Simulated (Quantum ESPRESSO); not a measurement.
# Calculated records

**Dielectric function and optical constants of CdF2**

It takes space group Fm-3m (No. 225, cubic). Conventional cell: a = 5.388 Å, b = 5.388 Å, c = 5.388 Å, α = 90.00°, β = 90.00°, γ = 90.00°. Nearest to Cd lie 8 F at 2.33 Å. Nearest to F lie 4 Cd at 2.33 Å. Farther neighbours and most contacts between anions are not listed.

```
method                                                                                                             : DFT, PBE, plane waves with norm-conserving potentials (PseudoDojo), scalar-relativistic, independent-particle optical response without local fields and without the non-local commutator (and 2 further levels or steps)
program                                                                                                            : Quantum ESPRESSO 7.5
settings of one run                                                                                                : response mesh 10×10×10, line width 0.4 eV, cutoff 90 Ry
cost                                                                                                               : 4 runs, 7.6 min in all on 4 MPI ranks of Arm Neoverse V2, shared host (the runs of this entry)
notes                                                                                                              : Excitons and phonon-assisted transitions are missing, and so are local fields; PBE gaps are as a rule too small, which pulls the onset down and ε∞ up. epsilon.x leaves out the commutator of the non-local potential, so its intensities are off, as a rule too high.
electronic dielectric constant ε∞, mean over x, y and z (by symmetry where fewer were run) (independent particles) : 3.55
main peak of Im epsilon, first axis                                                                                : 10.4 eV
```

At this level (PBE, independent particles) CdF2 has ε∞ = 3.55 and n = 1.89 at 1550 nm, and Im ε peaks at 10.4 eV. Distinct maxima of Im ε, read by a parabola through the highest points, lie at 5.68 eV (2.8), 6.33 eV (2.8), 10.43 eV (3.7) and 13.78 eV (3.3).

[Machine, clock, banner and «Message from routine» lines are left out of the logs.]

[Logs are printed without paths, hosts, clocks, repeated set-up lines and the standing remarks that a program may print on its own settings, such as how far it seeks lower states.]

[Hosts, paths, dates, database ids (printed as entryN), source tags and the programs' standing remarks are cut or masked in the printed files.]
